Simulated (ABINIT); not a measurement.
# Quasiparticle gap of BAs (P6_3mc) in ABINIT, part 3 of 3

Aim: the G0W0 gap of BAs (P6_3mc) on LDA, step by step.

ABINIT 10.8.3; LDA and many-body steps on it, plane waves. Known limits of the many-body steps: not at the basis limit; no spin-orbit coupling; coarse k mesh.

So far. Step 4 (Empty states on the mesh, 3×3×2 mesh, 693 bands): On this mesh the gap is 1.377 eV. The earlier step found 1.102 eV, so this mesh misses an edge. Step 5 (Screening, 3×3×2 mesh, 685 bands, screening to 375.5 eV): Local fields lower ε∞ by 10 %. On a Γ-centred mesh this coarse the value itself is usually too large, while a short band sum pulls it down.

## (6) Self-energy, 3×3×2 mesh, 685 bands, screening to 375.5 eV

The self-energy is evaluated for the states that the input lists, and the levels follow from it, in one-shot runs by the linearised quasiparticle equation.

This step: G0W0 on LDA, plane waves, norm-conserving pseudopotentials.

run.abi reads:

```
acell 3*1.0 Angstrom
rprim 
  3.390934005812 -0.000000000003 0.000000000000
  -1.695467002904 2.936634991591 0.000000000000
  0.000000000000 0.000000000000 5.609546000000
ntypat 2
znucl 5 33
natom 4
typat 1 1 2 2
xred 
  0.333333333333 0.666666666667 0.374676000000
  0.666666666667 0.333333333333 0.874676000000
  0.333333333333 0.666666666667 0.000323000000
  0.666666666667 0.333333333333 0.500323000000
pp_dirpath "pseudos"
pseudos "B.upf, As.upf"
ecut 44
ngkpt 3 3 2
nshiftk 1
shiftk 0 0 0
kptopt 1
chksymbreak 0
istwfk *1
occopt 1
irdwfk 1
optdriver 4
nband 685
gwcalctyp 0
ecutsigx 44
symsigma 1
nkptgw 3
kptgw 
  0.0000000000 0.0000000000 0.0000000000
  0.3333333333 0.3333333333 0.0000000000
  0.0000000000 0.0000000000 0.5000000000
bdgw 
  25 29
  24 29
  23 28
ecuteps 13.8
irdscr 1
ppmodel 1
indata_prefix "in"
outdata_prefix "out"
tmpdata_prefix "tmp"
```

Launch:

```sh
OMP_NUM_THREADS=1 mpirun -n 8 abinit run.abi > log
```

Numbers of over 12 decimals in the logs are rounded to 6 here.

The program printed:

```text
.Version 10.8.3 of ABINIT. v10.8.2 released Aug 2026.

 Symmetries : space group P6_3 m c (#186); Bravais hP (primitive hexag.)
[... echo of the input left out ...]
== DATASET  1 ==================================================================
-   mpi_nproc: 8, omp_nthreads: 1 (-1 if OMP is not activated)

--- !DatasetInfo
iteration_state: {dtset: 1, }
dimensions: {natom: 4, nkpt: 6, mband: 685, nsppol: 1, nspinor: 1, nspden: 1, mpw: 5275, }
cutoff_energies: {ecut:  44.0, pawecutdg:  -1.0, }
electrons: {nelect:   5.20000000E+01, charge:   0.00000000E+00, occopt:   1.00000000E+00, tsmear:   1.00000000E-02, }

 SIGMA: Calculation of the GW corrections

 Based on a program developped by R.W. Godby, V. Olevano, G. Onida, and L. Reining.
 Incorporated in ABINIT by V. Olevano, G.-M. Rignanese, and M. Torrent.
.Using double precision arithmetic ; gwpc =  8

[... cell and pseudopotentials left out ...]
--------------------------------------------------------------------------------

 ==== K-mesh for the wavefunctions ====
 Number of points in the irreducible wedge :     6
[... list of points left out ...]
 Together with 12 symmetry operations and time-reversal symmetry
 yields    18 points in the full Brillouin Zone.

 ==== Q-mesh for screening function ====
 Number of points in the irreducible wedge :     6
[... list of points left out ...]
 Together with 12 symmetry operations and time-reversal symmetry
 yields    18 points in the full Brillouin Zone.

 vcoul_init : cutoff-mode = AUXILIARY_FUNCTION
 q-points for optical limit:   1
     1)      0.000010    0.000020    0.000030
 setmesh: FFT mesh size selected  =    36x   36x   64
          total number of points  =        82944

 Number of electrons calculated from density =   52.0000; Expected =   52.0000
 average of density, n =  0.137946
 r_s =    1.2006
 omega_plasma =   35.8270 [eV]

 === KS Band Gaps ===
  >>>> For spin  1
   Minimum direct gap =   2.0288 [eV], located at k-point      :   0.0000  0.0000  0.0000
   Fundamental gap    =   1.3774 [eV], Top of valence bands at :   0.0000  0.0000  0.0000
                                       Bottom of conduction at :   0.3333  0.3333  0.0000
 SIGMA fundamental parameters:
 PLASMON POLE MODEL  1
 number of plane-waves for SigmaX                 5275
 number of plane-waves for SigmaC and W            941
 number of plane-waves for wavefunctions          5275
 number of bands                                   685
 number of independent spin polarizations            1
 number of spinorial components                      1
 number of k-points in IBZ                           6
 number of q-points in IBZ                           6
 number of symmetry operations                      12
 number of k-points in BZ                           18
 number of q-points in BZ                           18
 number of frequencies for dSigma/dE                 9
 frequency step for dSigma/dE [eV]                0.25
 number of omega for Sigma on real axis              0
 max omega for Sigma on real axis  [eV]           0.00
 zcut for avoiding poles [eV]                     0.10

 EPSILON^-1 parameters (SCR file):
 dimension of the eps^-1 matrix on file            941
 dimension of the eps^-1 matrix used               941
 number of plane-waves for wavefunctions          5275
 number of bands                                   685
 number of q-points in IBZ                           6
 number of frequencies                               2
 number of real frequencies                          1
 number of imag frequencies                          1

 matrix elements of self-energy operator (all in [eV])

 Perturbative Calculation

--- !SelfEnergy_ee
iteration_state: {dtset: 1, }
kpoint     : [   0.000,    0.000,    0.000, ]
spin       : 1
KS_gap     :    2.029
QP_gap     :    2.707
Delta_QP_KS:    0.678
data: !SigmaeeData |
     Band     E0 <VxcDFT>   SigX SigC(E0)      Z dSigC/dE  Sig(E)    E-E0       E
       25   7.671 -14.446 -15.805   0.788   0.806  -0.241 -14.906  -0.460   7.212
       26   7.671 -14.446 -15.805   0.788   0.806  -0.241 -14.906  -0.460   7.212
       27   9.700 -13.516  -8.127  -5.118   0.806  -0.240 -13.298   0.218   9.918
       28  10.385 -12.997  -7.858  -4.583   0.811  -0.233 -12.546   0.451  10.836
       29  10.385 -12.997  -7.858  -4.583   0.811  -0.233 -12.546   0.451  10.836

--- !SelfEnergy_ee
iteration_state: {dtset: 1, }
kpoint     : [   0.333,    0.333,    0.000, ]
spin       : 1
KS_gap     :    5.814
QP_gap     :    6.637
Delta_QP_KS:    0.824
data: !SigmaeeData |
     Band     E0 <VxcDFT>   SigX SigC(E0)      Z dSigC/dE  Sig(E)    E-E0       E
       24   3.000 -12.834 -15.443   1.912   0.795  -0.258 -13.388  -0.554   2.446
       25   3.000 -12.834 -15.443   1.912   0.795  -0.258 -13.388  -0.554   2.446
       26   3.235 -12.875 -15.439   1.843   0.799  -0.252 -13.451  -0.576   2.660
       27   9.049 -10.480  -5.915  -4.265   0.825  -0.213 -10.232   0.248   9.297
       28  13.592 -13.579  -6.965  -6.115   0.785  -0.273 -13.187   0.392  13.984
       29  13.592 -13.579  -6.965  -6.115   0.785  -0.273 -13.187   0.392  13.984

--- !SelfEnergy_ee
iteration_state: {dtset: 1, }
kpoint     : [   0.000,    0.000,    0.500, ]
spin       : 1
KS_gap     :    3.951
QP_gap     :    4.720
Delta_QP_KS:    0.769
data: !SigmaeeData |
     Band     E0 <VxcDFT>   SigX SigC(E0)      Z dSigC/dE  Sig(E)    E-E0       E
       23   6.440 -14.083 -15.873   1.178   0.803  -0.245 -14.575  -0.492   5.948
       24   6.440 -14.083 -15.873   1.178   0.803  -0.245 -14.575  -0.492   5.948
       25   6.440 -14.083 -15.873   1.178   0.803  -0.245 -14.575  -0.492   5.948
       26   6.440 -14.083 -15.873   1.178   0.803  -0.245 -14.575  -0.492   5.948
       27  10.391 -13.514  -7.982  -5.188   0.806  -0.241 -13.237   0.277  10.668
       28  10.391 -13.514  -7.982  -5.188   0.806  -0.241 -13.237   0.277  10.668

== END DATASET(S) ==============================================================
================================================================================

 -outvars: echo values of variables after computation  --------
           etotal      0.0000000000E+00
            nband         685
             nkpt           6
          spgroup         186
 [... the other variables as echoed above ...]

 Calculation completed.
```

Wall time 4.1 min (8 MPI ranks of AMD EPYC 9B45 (Zen 5), shared host); peak memory 5.8 GiB; 33 min of CPU time.

Numbers from this step:

```yaml
g0w0_gap_on_the_points_computed: 2.085 eV
starting_gap_on_the_mesh: 1.377 eV
k_of_the_valence_top: 0, 0, 0
k_of_the_conduction_bottom: 0.3333, 0.3333, 0
z_at_the_valence_top: 0.806
z_at_the_conduction_bottom: 0.825
least_direct_g0w0_gap_on_the_computed_points: 2.706 eV
```

The gap on the mesh goes from 1.38 eV to 2.09 eV, a correction of +0.71 eV. The start differs from the 1.10 eV found before because the two sample other k points.

Limits: finite bands, cutoff and mesh; no spin-orbit coupling; coarse k mesh. v1 is the top filled band, c1 the lowest empty one. The levels before and after the correction (eV, zero at the valence-band top of each column):

```csv
,conduction bottom,valence top
Kohn-Sham,1.38,0.00
G0W0,2.08,0.00
```

```csv
,level,energy (eV)
Kohn-Sham,Γ v2-v1,0.000
Kohn-Sham,Γ c1,2.029
Kohn-Sham,Γ c2-c3,2.714
Kohn-Sham,(0.333 0.333 0) v3-v2,-4.672
Kohn-Sham,(0.333 0.333 0) v1,-4.436
Kohn-Sham,(0.333 0.333 0) c1,1.377
Kohn-Sham,(0.333 0.333 0) c2-c3,5.921
G0W0,Γ v2-v1,0.000
G0W0,Γ c1,2.706
G0W0,Γ c2-c3,3.624
G0W0,(0.333 0.333 0) v3-v2,-4.766
G0W0,(0.333 0.333 0) v1,-4.552
G0W0,(0.333 0.333 0) c1,2.085
G0W0,(0.333 0.333 0) c2-c3,6.772
```

## (7) Where the time went

Times are wall times on 8 MPI ranks of AMD EPYC 9B45 (Zen 5), shared host, good to a factor of about two.

```csv
step,time,share,memory (GiB)
ground state,12 s,3 %,0.73
bands along the symmetry lines,18 s,4 %,0.8
empty states on the mesh,41 s,9 %,11
screening,2.5 min,32 %,4.0
self-energy,4.1 min,53 %,5.8
```

## (8) What came out

```
LDA gap                              : 1.10 eV, indirect
G0W0 gap on the mesh                 : 2.09 eV
G0W0 gap over the zone (rigid shift) : 1.81 eV
GW settings                          : 3×3×2 mesh, 685 bands, screening to 375.5 eV, Godby-Needs plasmon pole
known limits                         : not at the basis limit; no spin-orbit coupling; coarse k mesh
```

**Reading.** G0W0 moves the gap on the mesh from 1.38 eV to 2.09 eV (+0.71 eV), with Z of 0.81 and 0.82 at the edges. The mesh misses the band edges by 0.28 eV in all; a rigid shift gives 1.81 eV for the zone. Local fields lower the RPA ε∞ on this mesh from 15.66 to 14.13; a Γ-centred mesh this coarse tends to raise both, most where the direct gap is narrow, while a short band sum lowers them. Only 3 of the mesh's irreducible points were corrected, so a valley elsewhere could overtake. The dearest step here is «self-energy». Bands and cutoff are finite, so the gap is not at the basis limit. The miss can reach some tenths of an eV and take either sign; the mesh is an error of its own. In the G0W0 run levels were corrected at 3 k points alone, so a gap called «on the mesh» is the least over those, and an edge elsewhere would be missed. A denser mesh or path gives a starting gap of 1.10 eV: the GW mesh misses a band edge, so its gaps are not the fundamental one. The 3×3×2 mesh is coarse for this cell, which bears on the long-range parts of exchange and screening. The many-body steps are scalar-relativistic: spin-orbit coupling is not in them.

[Paths, hosts, dates, memory and timing lines, banners, echoed tables and standing remarks are left out of the program output.]

[Logs are printed without paths, hosts, clocks, repeated set-up lines and the standing remarks that a program may print on its own settings, such as how far it seeks lower states.]

[Runs of the session that timed out or met a known fault of the program may be left out.]

[Hosts, paths, dates, database ids (printed as entryN), source tags and the programs' standing remarks are cut or masked in the printed files.]

[G0W0 gaps are taken among the corrected bands and points alone; a level outside them can change the order at an edge.]

[Where the unnamed code stands beside ABINIT at settings called matched, ABINIT's density can come from a denser mesh and the files from another edition; pairs whose starting gaps differed by over 0.03 eV were left out, so agreement reads better than it is.]
